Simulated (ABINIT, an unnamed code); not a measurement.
# How the form of the self-energy moves the gap of BP (F-43m), part 2 of 2

Wanted: the gap of BP (F-43m) under several approximations.

ABINIT 10.8.3.22 (patched build); PBE and many-body steps on it, plane waves. Known limits of the many-body steps: not at the basis limit.

So far. Step 5 (G0W0, Engel-Farid plasmon pole): Against G0W0 in ABINIT (6×6×6 mesh, 25 bands, screening to 114.3 eV, Godby-Needs plasmon pole), the gap moves by +0.019 eV. Step 6 (G0W0, Hybertsen-Louie plasmon pole): Against G0W0 in ABINIT (6×6×6 mesh, 25 bands, screening to 114.3 eV, Godby-Needs plasmon pole), the gap moves by +0.000 eV.

### Step 7. One-shot COHSEX

This step: one-shot COHSEX on PBE, plane waves, norm-conserving pseudopotentials.

File run.abi:

```
acell 3*1.0 Angstrom
rprim 
  0.000000000000 2.269000000000 2.269000000000
  2.269000000000 0.000000000000 2.269000000000
  2.269000000000 2.269000000000 0.000000000000
ntypat 2
znucl 5 15
natom 2
typat 1 2
xred 
  0.000000000000 0.000000000000 0.000000000000
  0.250000000000 0.250000000000 0.250000000000
pp_dirpath "pseudos"
pseudos "B.upf, P.upf"
ecut 34
ngkpt 6 6 6
nshiftk 1
shiftk 0 0 0
kptopt 1
chksymbreak 0
istwfk *1
occopt 1
irdwfk 1
optdriver 4
nband 25
gwcalctyp 7
ecutsigx 34
symsigma 1
nkptgw 2
kptgw 
  0.0000000000 0.0000000000 0.0000000000
  0.5000000000 0.5000000000 0.0000000000
bdgw 
  2 7
  3 6
ecuteps 4.2
irdscr 1
indata_prefix "in"
outdata_prefix "out"
tmpdata_prefix "tmp"
```

Started as:

```console
> abinit run.abi > log
```

Numbers of over 12 decimals in the logs are rounded to 6 here.

The log of the run:

```text
.Version 10.8.3.22 of ABINIT. v10.8.2 released Aug 2026.

 Symmetries : space group F-4 3 m (#216); Bravais cF (face-center cubic)
[... echo of the input left out ...]
== DATASET  1 ==================================================================
-   mpi_nproc: 1, omp_nthreads: -1 (-1 if OMP is not activated)

--- !DatasetInfo
iteration_state: {dtset: 1, }
dimensions: {natom: 2, nkpt: 16, mband: 25, nsppol: 1, nspinor: 1, nspden: 1, mpw: 1524, }
cutoff_energies: {ecut:  34.0, pawecutdg:  -1.0, }
[...]
Band     E0 <VxcDFT>   SigX SigC(E0)      Z dSigC/dE  Sig(E)    E-E0       E
[...]
5   8.613 -10.826  -6.523  -5.662   1.000   0.000 -12.186  -1.359   7.253
        6   8.933 -10.680  -6.271  -5.756   1.000   0.000 -12.027  -1.347   7.586

== END DATASET(S) ==============================================================
================================================================================

 -outvars: echo values of variables after computation  --------
           etotal      0.0000000000E+00
            nband          25
             nkpt          16
          spgroup         216
 [... the other variables as echoed above ...]

 Calculation completed.
```

Numbers from this step:

```
quasiparticle gap on the points computed              : 2.467 eV
starting gap on the mesh                              : 1.347 eV
k of the valence top                                  : 0, 0, 0
k of the conduction bottom                            : 0.5, 0.5, 0
least direct quasiparticle gap on the computed points : 4.721 eV
```

Against G0W0 in ABINIT (6×6×6 mesh, 25 bands, screening to 114.3 eV, Godby-Needs plasmon pole), the gap moves by +0.541 eV.

### Step 8. One-shot Hartree-Fock

This step: one-shot Hartree-Fock on PBE, plane waves, norm-conserving pseudopotentials.

run.abi: that of step 7 with these lines changed.

```diff
@@ -24,4 +24,4 @@
 optdriver 4
-nband 25
-gwcalctyp 7
+nband 8
+gwcalctyp 5
 ecutsigx 34
@@ -35,4 +35,4 @@
   3 6
-ecuteps 4.2
-irdscr 1
+ixc_sigma 40
+fftgw 31
 indata_prefix "in"
```

Started as:

```console
> abinit run.abi > log
```

The log of the run:

```text
.Version 10.8.3.22 of ABINIT. v10.8.2 released Aug 2026.

 Symmetries : space group F-4 3 m (#216); Bravais cF (face-center cubic)
[... echo of the input left out ...]
== DATASET  1 ==================================================================
-   mpi_nproc: 1, omp_nthreads: -1 (-1 if OMP is not activated)

--- !DatasetInfo
iteration_state: {dtset: 1, }
dimensions: {natom: 2, nkpt: 16, mband: 8, nsppol: 1, nspinor: 1, nspden: 1, mpw: 1524, }
cutoff_energies: {ecut:  34.0, pawecutdg:  -1.0, }
[...]
Band     E0 <VxcDFT>   SigX SigC(E0)      Z dSigC/dE  Sig(E)    E-E0       E
[...]
5   8.613 -10.826  -6.523   0.000   1.000   0.000  -6.523   4.303  12.916
        6   8.933 -10.680  -6.271   0.000   1.000   0.000  -6.271   4.409  13.341

== END DATASET(S) ==============================================================
================================================================================

 -outvars: echo values of variables after computation  --------
           etotal      0.0000000000E+00
            nband           8
             nkpt          16
          spgroup         216
 [... the other variables as echoed above ...]

 Calculation completed.
```

Numbers from this step:

- quasiparticle gap on the points computed: 7.399 eV
- starting gap on the mesh: 1.347 eV
- k of the valence top: 0, 0, 0
- k of the conduction bottom: 0.5, 0.5, 0
- least direct quasiparticle gap on the computed points: 9.943 eV

Against G0W0 in ABINIT (6×6×6 mesh, 25 bands, screening to 114.3 eV, Godby-Needs plasmon pole), the gap moves by +5.473 eV.

### Step 9. Screening, 6×6×6 mesh, 25 bands, screening to 114.3 eV

This step: RPA screening on PBE, plane waves, norm-conserving pseudopotentials.

run.abi: that of step 8 with these lines changed.

```diff
@@ -23,16 +23,14 @@
 irdwfk 1
-optdriver 4
-nband 8
-gwcalctyp 5
-ecutsigx 34
-symsigma 1
-nkptgw 2
-kptgw 
-  0.0000000000 0.0000000000 0.0000000000
-  0.5000000000 0.5000000000 0.0000000000
-bdgw 
-  2 7
-  3 6
-ixc_sigma 40
-fftgw 31
+optdriver 3
+nband 25
+ecuteps 4.2
+inclvkb 2
+awtr 1
+symchi 1
+gwcalctyp 2
+nfreqre 16
+freqremax 40 eV
+nfreqim 8
+spmeth 1
+nomegasf 120
 indata_prefix "in"
```

Started as:

```console
> abinit run.abi > log
```

The log of the run:

```text
.Version 10.8.3.22 of ABINIT. v10.8.2 released Aug 2026.

 Symmetries : space group F-4 3 m (#216); Bravais cF (face-center cubic)
[... echo of the input left out ...]
== DATASET  1 ==================================================================
-   mpi_nproc: 1, omp_nthreads: -1 (-1 if OMP is not activated)

--- !DatasetInfo
iteration_state: {dtset: 1, }
dimensions: {natom: 2, nkpt: 16, mband: 25, nsppol: 1, nspinor: 1, nspden: 1, mpw: 1524, }
cutoff_energies: {ecut:  34.0, pawecutdg:  -1.0, }
electrons: {nelect:   8.00000000E+00, charge:   0.00000000E+00, occopt:   1.00000000E+00, tsmear:   1.00000000E-02, }

 SCREENING: Calculation of the susceptibility and dielectric matrices

 Based on a program developped by R.W. Godby, V. Olevano, G. Onida, and L. Reining.
 Incorporated in ABINIT by V. Olevano, G.-M. Rignanese, and M. Torrent.
.Using double precision arithmetic ; gwpc =  8

[... cell and pseudopotentials left out ...]
--------------------------------------------------------------------------------

 ==== K-mesh for the wavefunctions ====
 Number of points in the irreducible wedge :    16
[... list of points left out ...]
 Together with 24 symmetry operations and time-reversal symmetry
 yields   216 points in the full Brillouin Zone.

 ==== Q-mesh for the screening function ====
 Number of points in the irreducible wedge :    16
[... list of points left out ...]
 Together with 24 symmetry operations and time-reversal symmetry
 yields   216 points in the full Brillouin Zone.

 setmesh: FFT mesh size selected  =    24x   24x   24
          total number of points  =        13824

 vcoul_init : cutoff-mode = AUXILIARY_FUNCTION
 q-points for optical limit:   1
     1)      0.000010    0.000020    0.000030

- screening: taking advantage of time-reversal symmetry
- Maximum band index for partially occupied states nbvw = 4
- Remaining bands to be divided among processors   nbcw = 21
- Number of bands treated by each node ~21

 Number of electrons calculated from density =    8.0000; Expected =    8.0000
 average of density, n =  0.050741
 r_s =    1.6757
 omega_plasma =   21.7288 [eV]

 calculating chi0 at frequencies [eV] :
  1    0.000000E+00    0.000000E+00
  2    2.666667E+00    0.000000E+00
  3    5.333333E+00    0.000000E+00
[...]
23    0.000000E+00    5.533945E+01
 24    0.000000E+00    7.791854E+01

--------------------------------------------------------------------------------
  q-point number  1        q = ( 0.000000, 0.000000, 0.000000) [r.l.u.]
--------------------------------------------------------------------------------
[... chi0 elements left out ...]
  [... further frequencies ...]

 No. of calculated frequencies >  15, stop printing
 For q-point:  0.000010 0.000020 0.000030
  dielectric constant =   9.7483
  dielectric constant without local fields =  10.6687

  Average fulfillment of the sum rule on Im[epsilon] for q-point    1 :     54.66  [%]
[... wings left out ...]
  q-point number  2        q = ( 0.166667, 0.000000, 0.000000) [r.l.u.]
--------------------------------------------------------------------------------
[... chi0 elements left out ...]
  [... further frequencies ...]

 No. of calculated frequencies >  15, stop printing
  Average fulfillment of the sum rule on Im[epsilon] for q-point    2 :     84.65  [%]

 [... 14 further q-points ...]
```

Numbers from this step:

| Item | Value |
| --- | --- |
| ε∞ with local fields, on this mesh, along the program's q direction | 9.748 |
| the same without local fields | 10.67 |
| plasma frequency | 21.73 eV |
| plane waves in the screening matrix | 59 |

### Step 10. G0W0, contour deformation

This step: G0W0 on PBE, plane waves, norm-conserving pseudopotentials.

run.abi: that of step 9 with these lines changed.

```diff
@@ -23,14 +23,16 @@
 irdwfk 1
-optdriver 3
+optdriver 4
 nband 25
+gwcalctyp 2
+ecutsigx 34
+symsigma 1
+nkptgw 2
+kptgw 
+  0.0000000000 0.0000000000 0.0000000000
+  0.5000000000 0.5000000000 0.0000000000
+bdgw 
+  2 7
+  3 6
 ecuteps 4.2
-inclvkb 2
-awtr 1
-symchi 1
-gwcalctyp 2
-nfreqre 16
-freqremax 40 eV
-nfreqim 8
-spmeth 1
-nomegasf 120
+irdscr 1
 indata_prefix "in"
```

Started as:

```console
> abinit run.abi > log
```

The log of the run:

```text
.Version 10.8.3.22 of ABINIT. v10.8.2 released Aug 2026.

 Symmetries : space group F-4 3 m (#216); Bravais cF (face-center cubic)
[... echo of the input left out ...]
== DATASET  1 ==================================================================
-   mpi_nproc: 1, omp_nthreads: -1 (-1 if OMP is not activated)

--- !DatasetInfo
iteration_state: {dtset: 1, }
dimensions: {natom: 2, nkpt: 16, mband: 25, nsppol: 1, nspinor: 1, nspden: 1, mpw: 1524, }
cutoff_energies: {ecut:  34.0, pawecutdg:  -1.0, }
[...]
Band     E0 <VxcDFT>   SigX SigC(E0)      Z dSigC/dE  Sig(E)    E-E0       E
[...]
6   8.933 -10.680  -6.271  -3.692   0.808  -0.237 -10.101   0.579   9.511
        6   0.000   0.000   0.000   0.000   0.000   0.000   0.000   0.000   0.000

== END DATASET(S) ==============================================================
================================================================================

 -outvars: echo values of variables after computation  --------
           etotal      0.0000000000E+00
            nband          25
             nkpt          16
          spgroup         216
 [... the other variables as echoed above ...]

 Calculation completed.
```

This step gave:

* G0W0 gap on the points computed: 1.950 eV
* starting gap on the mesh: 1.347 eV
* k of the valence top: 0, 0, 0
* k of the conduction bottom: 0.5, 0.5, 0
* least direct G0W0 gap on the computed points: 4.246 eV

Against G0W0 in ABINIT (6×6×6 mesh, 25 bands, screening to 114.3 eV, Godby-Needs plasmon pole), the gap moves by +0.024 eV.

### Step 11. Side by side

| run | mesh | bands | screening cutoff (eV) | DFT gap (eV) | gap on the mesh (eV) | direct (eV) | ε∞ used |
| --- | --- | --- | --- | --- | --- | --- | --- |
| G0W0, Godby-Needs plasmon pole | 6×6×6 | 25 | 114.3 | 1.347 | 1.926 | 4.234 | 9.73 |
| G0W0, Engel-Farid plasmon pole | 6×6×6 | 25 | 114.3 | 1.347 | 1.945 | 4.286 | 9.73 |
| G0W0, Hybertsen-Louie plasmon pole | 6×6×6 | 25 | 114.3 | 1.347 | 1.926 | 4.288 | 9.73 |
| one-shot COHSEX | 6×6×6 | 25 | 114.3 | 1.347 | 2.467 | 4.721 | 9.73 |
| one-shot Hartree-Fock | 6×6×6 | - | - | 1.347 | 7.399 | 9.943 | - |
| G0W0, contour deformation | 6×6×6 | 25 | 114.3 | 1.347 | 1.950 | 4.246 | 9.75 |

### Step 12. What came out

```
G0W0, Godby-Needs plasmon pole     : 1.926 eV
G0W0, Engel-Farid plasmon pole     : 1.945 eV
G0W0, Hybertsen-Louie plasmon pole : 1.926 eV
one-shot COHSEX                    : 2.467 eV
one-shot Hartree-Fock              : 7.399 eV
G0W0, contour deformation          : 1.950 eV
known limits                       : not at the basis limit
```

G0W0, Engel-Farid plasmon pole: +0.019 eV against G0W0, Godby-Needs plasmon pole. G0W0, Hybertsen-Louie plasmon pole: no change against G0W0, Godby-Needs plasmon pole. One-shot COHSEX: +0.541 eV against G0W0, Godby-Needs plasmon pole. One-shot Hartree-Fock: +5.473 eV against G0W0, Godby-Needs plasmon pole. G0W0, contour deformation: +0.024 eV against G0W0, Godby-Needs plasmon pole. Bare exchange alone opens the gap to 7.40 eV; against G0W0, correlation takes back 5.47 eV. Static COHSEX lies above G0W0: it lacks the factor Z and overstates the Coulomb hole of the filled states. Bands and cutoff are finite, so the gap is not at the basis limit. The miss can reach some tenths of an eV and take either sign; the mesh is an error of its own. In the G0W0 runs levels were corrected at 2 k points alone, so a gap called «on the mesh» is the least over those, and an edge elsewhere would be missed. A denser mesh or path gives a starting gap of 1.26 eV: the GW mesh misses a band edge, so its gaps are not the fundamental one.

[Paths, hosts, dates, memory and timing lines, banners, echoed tables and standing remarks are left out of the program output.]

[Logs are printed without paths, hosts, clocks, repeated set-up lines and the standing remarks that a program may print on its own settings, such as how far it seeks lower states.]

[Runs of the session that timed out or met a known fault of the program may be left out.]

[Hosts, paths, dates, database ids (printed as entryN), source tags and the programs' standing remarks are cut or masked in the printed files.]

[G0W0 gaps are taken among the corrected bands and points alone; a level outside them can change the order at an edge.]

[Where the unnamed code stands beside ABINIT at settings called matched, ABINIT's density can come from a denser mesh and the files from another edition; pairs whose starting gaps differed by over 0.03 eV were left out, so agreement reads better than it is.]
